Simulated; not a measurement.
# Static dielectric constant and longitudinal phonon frequencies of RbLuSe₂ along the c axis

I have the transverse modes of RbLuSe₂ from a phonon calculation and want to check by hand what they imply for a field along c. The static dielectric constant governs how well the crystal screens a charged defect. The longitudinal frequencies mark the upper edges of the infrared reflection bands. I also want to know whether I may treat each polar mode by itself.

The crystal is layered, with sheets of Lu–Se octahedra separated by Rb. Four atoms moving along c give four modes. One is a rigid translation, and one is even under inversion and carries no dipole. The other two are polar.

## Two oscillators in one field

For each polar mode I write a harmonic oscillator driven by the macroscopic field E:

Q̈_j = −ω_j²Q_j + p_jE, with p_j = e Σ Z\*x_j/√M

The sum runs over the atoms, and x_j is an atom's component in the normalised eigenvector of mode j. In the table's shorthand for the mode charge, the letter e stands for this component.

Its displacement adds p_jQ_j/Ω to the polarisation, where Ω without an index is the cell volume. I leave out damping, which would round the band edges but hardly move them while the lines are narrow. I also keep the electronic part ε∞ constant, because the phonon energies lie far below the electronic gap. Solving for Q_j at frequency ω gives

ε(ω) = ε∞ + Σ Ω_j²/(ω_j² − ω²), with Ω_j² = S_je²/(ε₀Ωu)

Here S_j is the number in the table, in units of e²/u.

A longitudinal wave has D = 0, so its frequencies are the zeros of ε(ω). Between the two poles ε climbs from −∞ to +∞, and above the second it climbs from −∞ to ε∞. There is therefore one zero above each transverse frequency, and the lower zero lies below ω₂.

| quantity | symbol | value | unit | origin |
| --- | --- | --- | --- | --- |
| volume of the primitive cell | Ω | 113.77 | Å³ | computed [1] |
| electronic dielectric constant along this axis | ε_∞ | 4.803 | – | computed [1] |
| transverse frequency of polar mode 1 | ω_1 | 108.4 | cm⁻¹ | computed [1] |
| oscillator strength of mode 1, the squared mode charge (Σ Z* e/√M)² | S_1 | 0.06867 | e²/u | computed [1] |
| transverse frequency of polar mode 2 | ω_2 | 173.0 | cm⁻¹ | computed [1] |
| oscillator strength of mode 2, the squared mode charge (Σ Z* e/√M)² | S_2 | 0.07546 | e²/u | computed [1] |

[1] Computed: unnamed code, DFT PBEsol, scalar-relativistic, plane waves, PAW.

Constants: e = 1.6022×10⁻¹⁹ C; u = 1.6605×10⁻²⁷ kg; e^2/4πε_0 = 14.4 eV Å; c = 2.9979×10⁸ m/s.

The runs behind the computed values (settings):

| task | program | k mesh | cutoff | occupations | volume an atom (Å³) | gap on the mesh (eV) |
| --- | --- | --- | --- | --- | --- | --- |
| phonons by linear response | unnamed code | 9×9×9 | 420 eV | fixed | 28.443 | 1.79 |

## Strengths and the static constant

I work in wavenumbers, so I first need the factor that turns S_j/Ω into cm⁻². With 1 Å² = 10⁻²⁰ m² and c in cm/s:

K = e²/[ε₀ u Å³ (2πc)²]

K = 4π × 14.4 × 1.6022×10⁻¹⁹ / (1.6605×10⁻²⁷ × 10⁻²⁰) / (2π × 2.9979×10⁸ × 100)² = 4.9210×10⁷ cm⁻² Å³ u/e²

The squared ionic plasma frequencies, Ω_j² = KS_j/Ω, are

Ω₁² = 4.9210×10⁷ × 0.06867 / 113.77 = 29700 cm⁻²

Ω₂² = 4.9210×10⁷ × 0.07546 / 113.77 = 32640 cm⁻²

At ω = 0 the sum gives

ε(0) = 4.803 + 29700/108.4² + 32640/173.0² = 4.803 + 2.528 + 1.091 = 8.421

The last digit comes from the unrounded terms. The strengths are nearly equal, but the softer mode contributes more than twice as much because its frequency enters as 1/ω₁².

## One mode alone

If I drop the other mode from ε(ω), the zero lies at ω_L² = ω_j² + Ω_j²/ε∞. For mode 2, the stronger one:

ω_L2(alone) = √(173.0² + 32640/4.803) = 191.6 cm⁻¹

## Both modes together

Multiplying ε(ω) = 0 by both denominators leaves a quadratic in ω². I call the sum of its roots σ and their product π; in the next three formulas π is this product, not the circle number.

σ = ω₁² + ω₂² + (Ω₁² + Ω₂²)/ε∞ = 108.4² + 173.0² + (29700 + 32640)/4.803 = 54659 cm⁻²

π = ω₁²ω₂² ε(0)/ε∞ = 108.4² × 173.0² × 8.421/4.803 = 6.1660×10⁸ cm⁻⁴

ω_L² = ½[σ ∓ √(σ² − 4π)]

The square root is 22830 cm⁻², so

ω_L1 = √[(54659 − 22830)/2] = 126.2 cm⁻¹

ω_L2 = √[(54659 + 22830)/2] = 196.8 cm⁻¹

The product of the roots is the generalised Lyddane–Sachs–Teller relation, which I use to check the arithmetic:

ε∞(ω_L1/ω₁ × ω_L2/ω₂)² = 4.803 × (126.2/108.4 × 196.8/173.0)² = 8.424

This returns ε(0) within the rounding of the roots.

| step | symbol | value | unit |
| --- | --- | --- | --- |
| factor from strength over volume to squared wavenumber | K | 4.9210×10⁷ | cm⁻² Å³ u/e² |
| squared ionic plasma frequency of mode 1 | Ω_1^2 | 29700 | cm⁻² |
| squared ionic plasma frequency of mode 2 | Ω_2^2 | 32640 | cm⁻² |
| static dielectric constant | ε(0) | 8.421 | – |
| longitudinal frequency of the strongest mode (2) taken alone | ω_L2^alone | 191.6 | cm⁻¹ |
| sum of the squared roots | σ | 54659 | cm⁻² |
| product of the squared roots | π | 6.1660×10⁸ | cm⁻⁴ |
| lower zero of ε(ω) | ω_L1 | 126.2 | cm⁻¹ |
| upper zero of ε(ω) | ω_L2 | 196.8 | cm⁻¹ |
| check: generalised Lyddane-Sachs-Teller product times ε∞ | ε_∞prod(ω_L/ω)^2 | 8.424 | – |

## What the comparison tells me

| quantity | model | reference value | unit | model less reference |
| --- | --- | --- | --- | --- |
| strongest mode taken alone, against the diagonalisation of the dynamical matrix with the macroscopic field (longitudinal mode next above it) | 191.6 | 196.8 (a) | cm⁻¹ | −5.2 (−2.6 %) |
| highest zero of ε(ω), against the diagonalisation of the dynamical matrix with the macroscopic field | 196.8 | 196.8 (a) | cm⁻¹ | 0 (+0.0 %) |
| static dielectric constant, against the relaxed-ion tensor of the same run | 8.421 | 8.420 (a) | – | +0.0010 (+0.0 %) |

(a) Full calculation, as in [1].

The reference comes from the same PBEsol run as my inputs. The zeros of ε(ω) are equivalent to the diagonalisation with the field, and the static constant is the same sum in both. These two lines therefore agree by construction: they check my units and bookkeeping, not the crystal's measured response.

The miss of the single-mode estimate belongs entirely to the formula, since the inputs are shared. Setting D = 0 gives E = −Σ p_jQ_j/(ε₀ε∞Ω). Put back into the equations of motion, this field stiffens each mode by Ω_j²/ε∞ and also couples the two by Ω₁Ω₂/ε∞. The single-mode formula keeps the stiffening and loses the coupling, which pushes the two squared frequencies apart.

The coupling is about 6500 cm⁻², against a spacing of the squared frequencies of about 18000 cm⁻². Second-order perturbation theory then gives a shift of 6500²/18000, or roughly 2300 cm⁻². That is about 6 cm⁻¹ at the upper mode, with the sign and size of the miss.

The coupling leaves σ unchanged, so mode 1 alone must err by the same amount in ω² and in the opposite direction. At its lower frequency this makes it about 8 cm⁻¹ too high, or 6 %.

These errors look small until I consider the reflection bands, where ε is negative. The coupled bands run from 108.4 to 126.2 cm⁻¹ and from 173.0 to 196.8 cm⁻¹, with widths of 17.8 and 23.8 cm⁻¹. Taken singly, the upper band shrinks to 18.6 cm⁻¹ and the lower grows to about 26 cm⁻¹, so the wrong band comes out wider. For the bands I have to keep both modes.

Against a real crystal, one doubt is ε∞, which semilocal functionals tend to overestimate. Suppose it is 10 % too high. At fixed strengths, correcting this would lower ε(0) by about 0.4. It would raise the sum of the squared longitudinal frequencies by about 1300 cm⁻², which moves the upper one by at most some 3 cm⁻¹. An error of 5 % in ω₁ would change ε(0) by only about 3 %. Holding the cell fixed leaves out no piezoelectric contribution, because R-3m has an inversion centre.

Wall times in the study that this comes from, which may hold more runs than are used here (PBEsol, RbLuSe2, 4 atoms, k-mesh 9×9×9, cutoff 420 eV), all on 2 threads of Intel Xeon 6975P-C (Granite Rapids), shared host:

| run | runs | wall time |
| --- | --- | --- |
| cell relaxation | 2 | 23 to 34 s each |
| DFPT phonons | 1 | 13 min |

[Starting structures of one or more of these runs were taken from the Crystallography Open Database.]
